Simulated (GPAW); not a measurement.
# ZnSe (Stilleite): what the settings do to the optical spectrum, part 2 of 2

How far do the settings move the optical read-outs of ZnSe (Stilleite)?

GPAW 26.7.0; DFT, LDA, plane-wave PAW (GPAW data sets), scalar-relativistic, RPA, optical limit.

So far. Step 6 (Scissors of 1.2 eV): ε∞ goes from 7.72 to 6.20, at about the same cost with the bands' step included (this step alone took 12 s, against 12 s).

## 7. Scissors of 1.6 eV (continued)

The Im ε has structure finer than the step of the table below, so its rows give means over 0.25 eV, whole bins alone (the curve runs from 0 to 14.0 eV). Peaks (eV: height): base run 3.220: 7.57, 3.850: 8.37, 5.221: 11.3, 7.438: 6.27; scissors of 1.6 eV 4.793: 7.57, 5.466: 8.38, 6.820: 11.3, 9.088: 6.34.

The runs together. The Im ε by photon energy; means over each step:

```csv
photon energy (eV),base run,scissors of 1.6 eV
0.25,0.0694,0.0115
0.50,0.178,0.0235
0.75,0.498,0.0366
1.00,1.54,0.0518
1.25,0.969,0.0704
1.50,0.772,0.0952
1.75,1.96,0.132
2.00,2.08,0.200
2.25,1.88,0.380
2.50,2.56,1.16
2.75,3.03,1.43
3.00,4.47,0.753
3.25,6.69,1.32
3.50,5.10,2.48
3.75,7.40,1.74
4.00,6.95,2.34
4.25,5.50,2.90
4.50,6.13,3.52
4.75,7.46,6.58
5.00,8.29,5.32
5.25,10.8,6.36
5.50,10.5,7.82
5.75,10.2,5.79
6.00,8.49,5.74
6.25,5.30,7.08
6.50,4.46,7.81
6.75,4.85,10.2
7.00,5.96,10.5
7.25,5.69,10.5
7.50,6.02,9.69
7.75,4.81,6.44
8.00,4.16,4.62
8.25,4.02,4.53
8.50,3.42,5.75
8.75,3.12,5.82
9.00,2.62,6.07
9.25,2.36,5.38
9.50,2.42,4.45
9.75,1.97,4.13
10.00,2.02,3.73
10.25,2.10,3.30
10.50,1.84,2.88
10.75,1.64,2.42
11.00,1.44,2.50
11.25,1.39,2.19
11.50,1.29,1.96
11.75,1.39,2.18
12.00,1.40,1.94
12.25,1.13,1.80
12.50,1.02,1.51
12.75,0.924,1.44
13.00,0.915,1.35
13.25,0.886,1.36
13.50,0.776,1.47
13.75,0.747,1.27
```

ε∞ goes from 7.72 to 5.87, at about the same cost with the bands' step included (this step alone took 12 s, against 12 s).

## 8. Scissors of 2 eV

The gap is opened by hand; the transitions move up and the static response falls.

File df.py:

```python
from gpaw.response.df import DielectricFunction

df = DielectricFunction('full.gpw', frequencies={'type': 'nonlinear', 'domega0': 0.03, 'omega2': 8},
                        ecut=50,
                        eta=0.15,
                        nbands=44,
                        eshift=2.0,
                        txt='df.txt')
for direction in ['x']:
    df.get_dielectric_function(xc='RPA', direction=direction, filename=f'df_{direction}.csv')
```

The run is started by

```
$ OMP_NUM_THREADS=1 python df.py
```

Numbers of over 12 decimals in the logs are rounded to 6 here.

The program printed:

```text
Using integrator: PointIntegrator
NonLinearFrequencyDescriptor(from 0.000 to 58.991 eV, 486 points)
Nonperiodic BCs:  [False False False]
Using integrator: PointIntegrator
NonLinearFrequencyDescriptor(from 0.000 to 58.991 eV, 486 points)
Nonperiodic BCs:  [False False False]

Calculating chi0 body with:
    Ground state adapter containing:
    Number of spins: 1
    Number of kpoints: 1331
    Number of irreducible kpoints: 56
    Number of completely occupied states: 9
    Number of partially occupied states: 9

    Linear response parametrization:
    q_c: [0.0, 0.0, 0.0]
[...]
Calculating chi0 optical extensions with:
    Ground state adapter containing:
    Number of spins: 1
    Number of kpoints: 1331
    Number of irreducible kpoints: 56
    Number of completely occupied states: 9
    Number of partially occupied states: 9

    Linear response parametrization:
    Number of frequency points: 486
    Planewave cutoff: 50.0
    Number of bands: 44
    Number of planewaves: 27
    Broadening (eta): 0.15
Integrating chi0 head and wings.

Symmetries of q_c:
    Direct symmetries (Uq -> q): 24
    Indirect symmetries (TUq -> q): 24
In total 48 allowed symmetries.

56 groups of equivalent kpoints. 95.792637% reduction.

Integral kind: spectral function wings
```

The job ended after 12 s (1 thread of Arm Neoverse V1, shared host; peak memory 0.23 GiB).

This step gave:

* electronic dielectric constant ε∞, mean over x, y and z (by symmetry where fewer were run): 5.580
* main peak of Im epsilon, first axis: 7.231 eV

The Im ε has structure finer than the step of the table below, so its rows give means over 0.5 eV, whole bins alone (the curve runs from 0 to 14.0 eV). Peaks (eV: height): base run 3.22: 7.57, 3.85: 8.37, 5.22: 11.3, 7.44: 6.27; scissors of 2 eV 5.22: 7.59, 5.87: 8.38, 7.21: 11.3, 9.48: 6.35.

The runs together. Im ε against photon energy; means over each step:

```csv
photon energy (eV),base run,scissors of 2 eV
0.5,0.199,0.0182
1.0,1.23,0.0391
1.5,0.934,0.0674
2.0,2.08,0.117
2.5,2.54,0.276
3.0,4.83,1.28
3.5,5.76,0.982
4.0,6.88,2.11
4.5,6.26,2.57
5.0,8.76,4.86
5.5,10.5,5.82
6.0,8.26,6.92
6.5,4.54,6.31
7.0,5.70,8.81
7.5,5.70,10.6
8.0,4.25,8.33
8.5,3.50,4.60
9.0,2.64,5.75
9.5,2.32,5.78
10.0,2.03,4.32
10.5,1.86,3.58
11.0,1.46,2.71
11.5,1.32,2.37
12.0,1.36,2.07
12.5,1.01,1.91
13.0,0.914,1.50
13.5,0.789,1.36
```

ε∞ goes from 7.72 to 5.58, at about the same cost with the bands' step included (this step alone took 12 s, against 12 s).

## 9. The ladder

Times include the step that made the bands; memory is that of the last step alone.

Times are for 1 thread of Arm Neoverse V1, shared host. The runs compared:

| no. | run | electronic dielectric constant ε∞, mean over x, y and z (by symmetry where fewer were run) | time | memory (GiB) |
| --- | --- | --- | --- | --- |
| 1 | dielectric function, RPA | 7.720 | 1.9 min | 0.23 |
| 2 | scissors of 0.4 eV | 7.088 | 1.9 min | 0.23 |
| 3 | scissors of 0.8 eV | 6.597 | 1.9 min | 0.23 |
| 4 | scissors of 1.2 eV | 6.200 | 1.9 min | 0.23 |
| 5 | scissors of 1.6 eV | 5.867 | 1.9 min | 0.23 |
| 6 | scissors of 2 eV | 5.580 | 1.9 min | 0.23 |

## 10. Results

| Property | Result |
| --- | --- |
| electronic dielectric constant ε∞, mean over x, y and z (by symmetry where fewer were run) (RPA) | 7.72 |

In words: ε∞ moves most in “scissors of 2 eV” (-28 %), “scissors of 1.6 eV” (-24 %) and “scissors of 1.2 eV” (-20 %). On the mesh the gap is 1.04 eV and the least direct gap 1.04 eV. Across the runs of step 9 the electronic dielectric constant ε∞, mean over x, y and z (by symmetry where fewer were run) runs from 5.58 (scissors of 2 eV) to 7.72 (dielectric function, RPA). Excitons and phonon-assisted transitions are missing; LDA gaps are as a rule too small, which pulls the onset down and ε∞ up. In this version of GPAW the matrix elements of the optical limit are incomplete, which can lower ε − 1 by up to a tenth where first-row anions or d states rule, and shift it by more in d metals. In the base run the sum runs over mesh points 0.17 Å⁻¹ apart with no interpolation, so peaks are partly noise of the mesh; over so small a direct gap single mesh points weigh heavily, so ε∞, n and their changes from run to run can be far off.

[Machine, clock and banner lines and Python warnings are left out of the logs.]

[Logs are printed without paths, hosts, clocks, repeated set-up lines and the standing remarks that a program may print on its own settings, such as how far it seeks lower states.]

[Hosts, paths, dates, database ids (printed as entryN), source tags and the programs' standing remarks are cut or masked in the printed files.]
